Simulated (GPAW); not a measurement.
**GaN: what the settings do to the optical spectrum**

How far do the settings move the optical read-outs of GaN? The cell comes from an older database entry, whose edges can differ from later determinations, mostly by under a per cent.

Program: GPAW 26.7.0. Level of theory: DFT, PBE, plane-wave PAW (GPAW data sets), scalar-relativistic, RPA, optical limit. Results are calculated unless marked as measured.

The database entry behind the starting cell differs from later determinations by our own check (about 0.3 % short, ideal inner coordinate), so it need not match the best structure at ambient conditions.

## 1. The starting structure

Symmetry: P6_3mc, No. 186, hexagonal system. The conventional cell has a = 3.180 Å, b = 3.180 Å, c = 5.166 Å, α = 90.00°, β = 90.00°, γ = 120.00°. Ga has 4 N at 1.94 to 1.95 Å nearest. Nearest to N lie 4 Ga at 1.94 to 1.95 Å. Farther neighbours and most contacts between anions are not listed.

## 2. Ground state

The self-consistent density comes first; it also tells whether there is a gap, which decides the occupations and the need for a Drude term.

This step: DFT, PBE, plane-wave PAW (GPAW data sets), scalar-relativistic, ground state (GPAW 26.7.0).

Contents of gs.py:

```python
from ase import Atoms
from ase.dft.bandgap import bandgap
from gpaw import GPAW, PW, FermiDirac

atoms = Atoms(['Ga', 'Ga', 'N', 'N'],
              cell=[[3.179999999980, 0.000000000000, 0.000000000000],
                    [-1.589999999990, 2.753960784017, 0.000000000000],
                    [0.000000000000, 0.000000000000, 5.166000000000]],
              scaled_positions=[[0.666666666667, 0.333333333333, 0.500000000000],
                                [0.333333333333, 0.666666666667, 0.000000000000],
                                [0.666666666667, 0.333333333333, 0.875000000000],
                                [0.333333333333, 0.666666666667, 0.375000000000]],
              pbc=[True, True, True])
atoms.calc = GPAW(mode=PW(500), xc='PBE', kpts={'size': (8, 8, 5), 'gamma': True},
                  occupations=FermiDirac(0.05), maxiter=150, txt='gs.txt')
print('energy (eV)', atoms.get_potential_energy())
print('Fermi level (eV)', atoms.calc.get_fermi_level())
print('valence electrons', atoms.calc.get_number_of_electrons())
print('gap (eV)', bandgap(atoms.calc, output=None)[0])
print('direct gap (eV)', bandgap(atoms.calc, direct=True, output=None)[0])
atoms.calc.write('gs.gpw')
```

Run with:

```sh
$ OMP_NUM_THREADS=1 python gs.py
```

Numbers of over 12 decimals in the logs are rounded to 6 here.

What it wrote:

```text
__  _  _
 | _ |_)|_||  |
 |__||  | ||/\| - 26.7.0

Versions:
  Python: 3.12.14
  ASE:    3.29.0
  Numpy:  2.5.5
  Scipy:  1.18.1
  Libxc:  7.0.0

Input parameters:
  mode=PW(ecut=500.0),
  kpts=MonkhorstPack(size=(8, 8, 5), gamma=True),
  maxiter=150,
  occupations=Occupations(name='fermi-dirac', width=0.05, fixmagmom=False),
  xc=XC(name='PBE')

Diagonalizing LCAO Hamiltonian
Converting LCAO to pw mode

           N

[...]
|          1 |        -7.144 |     2.000 |
|          2 |        -0.523 |     2.000 |
[...]
|         12 |        16.578 |     0.000 |
|         13 |        17.518 |     0.000 |

Gap: 1.943 eV
Transition (v -> c):
  (s=0, k=0, n=7, [0.00, 0.00, 0.00]) -> (s=0, k=0, n=8, [0.00, 0.00, 0.00])
No difference between direct/indirect transitions

--- standard output ---
energy (eV) -22.959600
Fermi level (eV) 7.585693
valence electrons 16.0
gap (eV) 1.943046
direct gap (eV) 1.943046
[key lines of the parts left out:]
Converged in 9 steps
Free energy:     -22.959600
dipole moment: (-0.000054, -0.000022, -11.563184)  # |e|*Ang
```

It took 11 s on 1 thread of Arm Neoverse V2, shared host; peak memory 0.15 GiB.

Numbers from this step:

- energy: -22.96 eV
- Fermi energy: 7.586 eV
- gap on the k-mesh: 1.943 eV
- direct gap on the mesh: 1.943 eV
- electrons: 16

There is a gap, 1.94 eV on this mesh (points off the mesh can give less), so no carriers' term is needed.

## 3. Bands for the response

The response needs many more empty bands than the density does.

This step: DFT, PBE, plane-wave PAW (GPAW data sets), scalar-relativistic, bands at fixed density (GPAW 26.7.0).

Contents of nscf.py:

```python
from ase.dft.bandgap import bandgap
from gpaw import GPAW, FermiDirac

calc = GPAW('gs.gpw').fixed_density(kpts={'size': (11, 11, 6), 'gamma': True}, nbands=38, convergence={'bands': 32},
                                    occupations=FermiDirac(0.001), txt='nscf.txt')
print('gap (eV)', bandgap(calc, output=None)[0])
print('direct gap (eV)', bandgap(calc, direct=True, output=None)[0])
print('top band over the Fermi level (eV)', min(calc.get_eigenvalues(kpt=k)[31] for k in range(len(calc.get_ibz_k_points()))) - calc.get_fermi_level())
calc.write('full.gpw', mode='all')
```

Run with:

```sh
$ OMP_NUM_THREADS=1 python nscf.py
```

What it wrote:

```text
Diagonalizing LCAO Hamiltonian
Converting LCAO to pw mode
convergence criteria:
- Maximum integral of absolute [eigenst]ate change: 4e-08 eV^2 / valence electron
maximum number of iterations: 150

SCF iterations
|iter     |      energy | eigst |  dens |
|iter:   1||             | +3.16 |       |
|iter:   2||             | +1.43 |       |
|iter:   3||             | +0.17 |       |
[...]
|iter:   8||             | -5.80 |       |
|iter:   9||             | -6.98 |       |
|iter:  10||             | -7.56c|       |
SCF steps: 10
  __  _  _
 | _ |_)|_||  |
 |__||  | ||/\| - 26.7.0

Versions:
  Python: 3.12.14
  ASE:    3.29.0
  Numpy:  2.5.5
  Scipy:  1.18.1
  Libxc:  7.0.0

Input parameters:
  mode=PW(ecut=500.0),
  convergence={'bands': 32},
  gpts=array([18, 18, 27]),
  kpts=MonkhorstPack(size=(11, 11, 6), gamma=True),
  maxiter=150,
  nbands=38,
  occupations=Occupations(name='fermi-dirac', width=0.001, fixmagmom=False),
  parallel={},
  xc=XC(name='PBE')

--- standard output ---
gap (eV) 1.943046
direct gap (eV) 1.943046
top band over the Fermi level (eV) 27.469447
```

Elapsed: 58 s, on 1 thread; peak memory 0.22 GiB.

## 4. Dielectric function, RPA

Local fields let the induced charge screen the field inside the cell, which as a rule lowers ε, most along directions where the density is uneven.

This step: DFT, PBE, plane-wave PAW (GPAW data sets), scalar-relativistic, RPA, optical limit (GPAW 26.7.0).

Contents of df.py:

```python
from gpaw.response.df import DielectricFunction

df = DielectricFunction('full.gpw', frequencies={'type': 'nonlinear', 'domega0': 0.03, 'omega2': 8},
                        ecut=60,
                        eta=0.15,
                        nbands=32,
                        txt='df.txt')
for direction in ['x', 'z']:
    df.get_dielectric_function(xc='RPA', direction=direction, filename=f'df_{direction}.csv')
```

Run with:

```sh
$ OMP_NUM_THREADS=1 python df.py
```

What it wrote:

```text
Using integrator: PointIntegrator
NonLinearFrequencyDescriptor(from 0.000 to 46.548 eV, 456 points)
Nonperiodic BCs:  [False False False]
Using integrator: PointIntegrator
NonLinearFrequencyDescriptor(from 0.000 to 46.548 eV, 456 points)
Nonperiodic BCs:  [False False False]

Calculating chi0 body with:
    Ground state adapter containing:
    Number of spins: 1
    Number of kpoints: 726
    Number of irreducible kpoints: 84
    Number of completely occupied states: 8
    Number of partially occupied states: 8

    Linear response parametrization:
    q_c: [0.0, 0.0, 0.0]
[...]
Calculating chi0 optical extensions with:
    Ground state adapter containing:
    Number of spins: 1
    Number of kpoints: 726
    Number of irreducible kpoints: 84
    Number of completely occupied states: 8
    Number of partially occupied states: 8

    Linear response parametrization:
    Number of frequency points: 456
    Planewave cutoff: 60.0
    Number of bands: 32
    Number of planewaves: 43
    Broadening (eta): 0.15
Integrating chi0 head and wings.

Symmetries of q_c:
    Direct symmetries (Uq -> q): 6
    Indirect symmetries (TUq -> q): 6
In total 12 allowed symmetries.

84 groups of equivalent kpoints. 88.429752% reduction.

Integral kind: spectral function wings
```

Elapsed: 8 s, on 1 thread; peak memory 0.24 GiB.

Read-outs, printed or worked out from the files:

| Quantity | Value |
| --- | --- |
| electronic dielectric constant ε∞, mean over x, y and z (by symmetry where fewer were run) | 5.588 |
| main peak of Im epsilon, first axis | 6.523 eV |

The Im ε has structure finer than the step of the table below, so its rows give means over 0.5 eV, whole bins alone (the curve runs from 0 to 21.9 eV). Peaks (eV: height): E ∥ x 6.55: 8.16, 8.15: 6.66, 8.89: 6.24, 11.87: 5.22; E ∥ z 2.78: 2.47, 4.20: 2.90, 6.02: 9.70, 6.71: 8.78, 7.73: 8.24, 11.63: 6.47.

Values under the direct gap are tails of Lorentzian lines. Im ε against photon energy; means over each step:

```tsv
photon energy (eV)	E ∥ x	E ∥ z
0.5	0.0249	0.0256
1.0	0.0619	0.0617
1.5	0.191	0.161
2.0	0.676	0.706
2.5	0.966	0.955
3.0	1.30	1.47
3.5	1.60	1.64
4.0	1.80	2.18
4.5	1.95	2.24
5.0	2.69	2.77
5.5	4.27	4.47
6.0	5.60	8.12
6.5	7.26	7.65
7.0	5.92	6.55
7.5	6.44	7.06
8.0	6.42	5.74
8.5	5.42	3.80
9.0	5.88	4.07
9.5	4.42	3.64
10.0	3.92	3.61
10.5	3.64	3.79
11.0	4.35	5.92
11.5	4.98	6.09
12.0	4.96	5.70
12.5	4.08	3.81
13.0	3.11	2.48
13.5	2.38	2.08
14.0	2.24	1.91
14.5	2.02	1.84
15.0	1.49	1.75
15.5	1.40	1.55
16.0	1.08	1.25
16.5	0.987	0.957
17.0	0.949	0.785
17.5	0.734	0.613
18.0	0.569	0.558
18.5	0.558	0.544
19.0	0.501	0.457
19.5	0.461	0.493
20.0	0.469	0.477
20.5	0.413	0.468
21.0	0.366	0.389
21.5	0.379	0.385
```

## 5. ALDA kernel

The adiabatic LDA kernel adds short-range exchange and correlation to the response; in crystals it binds no excitons.

This step: DFT, PBE, plane-wave PAW (GPAW data sets), scalar-relativistic, linear-response TDDFT with the ALDA kernel, optical limit (GPAW 26.7.0).

df.py: that of step 4 with these lines changed.

```diff
@@ -8,2 +8,2 @@
 for direction in ['x', 'z']:
-    df.get_dielectric_function(xc='RPA', direction=direction, filename=f'df_{direction}.csv')
+    df.get_dielectric_function(xc='ALDA', direction=direction, filename=f'df_{direction}.csv')
```

Run with:

```sh
$ OMP_NUM_THREADS=1 python df.py
```

What it wrote:

```text
Using integrator: PointIntegrator
NonLinearFrequencyDescriptor(from 0.000 to 46.548 eV, 456 points)
Nonperiodic BCs:  [False False False]
Using integrator: PointIntegrator
NonLinearFrequencyDescriptor(from 0.000 to 46.548 eV, 456 points)
Nonperiodic BCs:  [False False False]

Calculating chi0 body with:
    Ground state adapter containing:
    Number of spins: 1
    Number of kpoints: 726
    Number of irreducible kpoints: 84
    Number of completely occupied states: 8
    Number of partially occupied states: 8

    Linear response parametrization:
    q_c: [0.0, 0.0, 0.0]
[...]
Calculating chi0 optical extensions with:
    Ground state adapter containing:
    Number of spins: 1
    Number of kpoints: 726
    Number of irreducible kpoints: 84
    Number of completely occupied states: 8
    Number of partially occupied states: 8

    Linear response parametrization:
    Number of frequency points: 456
    Planewave cutoff: 60.0
    Number of bands: 32
    Number of planewaves: 43
    Broadening (eta): 0.15
Integrating chi0 head and wings.

Symmetries of q_c:
    Direct symmetries (Uq -> q): 6
    Indirect symmetries (TUq -> q): 6
In total 12 allowed symmetries.

84 groups of equivalent kpoints. 88.429752% reduction.

Integral kind: spectral function wings
```

It took 12 s on 1 thread; peak memory 0.51 GiB.

Read-outs, printed or worked out from the files:

| Item | Value |
| --- | --- |
| electronic dielectric constant ε∞, mean over x, y and z (by symmetry where fewer were run) | 5.766 |
| main peak of Im epsilon, first axis | 6.496 eV |

The runs together, line E ∥ x. Im ε, E ∥ x against photon energy; read off at these points:

```tsv
photon energy (eV)	base run	ALDA kernel
0.00	0	0
0.50	0.0245	0.0262
1.00	0.0600	0.0638
1.50	0.162	0.171
2.00	0.885	0.923
2.50	0.756	0.808
3.00	0.954	1.02
3.50	1.50	1.62
4.00	1.87	2.06
4.33	2.33	2.55
4.50	1.93	2.12
5.00	2.52	2.91
5.50	3.96	4.46
6.00	5.81	6.50
6.50	8.15	8.76
7.00	5.81	6.16
7.50	6.59	6.82
8.00	6.32	6.38
8.15	6.64	6.55
8.50	5.22	5.22
8.89	6.23	6.15
9.00	6.05	5.94
9.50	4.18	4.26
10.00	3.74	3.89
10.50	3.50	3.71
11.00	4.35	4.69
11.50	5.07	5.43
11.87	5.22	5.42
12.00	5.08	5.17
12.50	4.09	4.01
13.00	2.98	2.89
13.50	2.25	2.14
14.00	2.24	2.17
14.50	2.02	1.89
15.00	1.47	1.39
15.50	1.46	1.39
16.00	1.07	1.01
16.50	0.997	0.959
17.00	0.958	0.909
17.50	0.762	0.719
18.00	0.559	0.535
18.50	0.550	0.528
19.00	0.493	0.471
19.50	0.455	0.437
20.00	0.485	0.466
20.50	0.406	0.387
21.00	0.358	0.343
21.50	0.397	0.386
```

ε∞ goes from 5.59 to 5.77 and the main peak goes from 6.52 to 6.50 eV, at about the same cost with the bands' step included (this step alone took 12 s, against 8 s).

## 6. Outcome

```
electronic dielectric constant ε∞, mean over x, y and z (by symmetry where fewer were run) (RPA) : 5.59
main peak of Im epsilon, first axis                                                              : 6.52 eV
```

What this shows: ε∞ moves in “ALDA kernel” (+3 %). On the mesh the gap is 1.94 eV and the least direct gap 1.94 eV. In the base spectrum excitons and phonon-assisted transitions are missing; PBE gaps are as a rule too small, which pulls the onset down and ε∞ up. The sum runs over mesh points, so small or evenly spaced maxima can still be ripples of the mesh. The mesh misses the corner K of the hexagonal zone, so gaps read from it can be too wide where band edges lie there. Besides steps told in other documents, this task had 1 run with a known fault of program or setting; those not told in a step above aren't shown.

[Machine, clock and banner lines and Python warnings are left out of the logs.]

[Logs are printed without paths, hosts, clocks, repeated set-up lines and the standing remarks that a program may print on its own settings, such as how far it seeks lower states.]

[Hosts, paths, dates, database ids (printed as entryN), source tags and the programs' standing remarks are cut or masked in the printed files.]
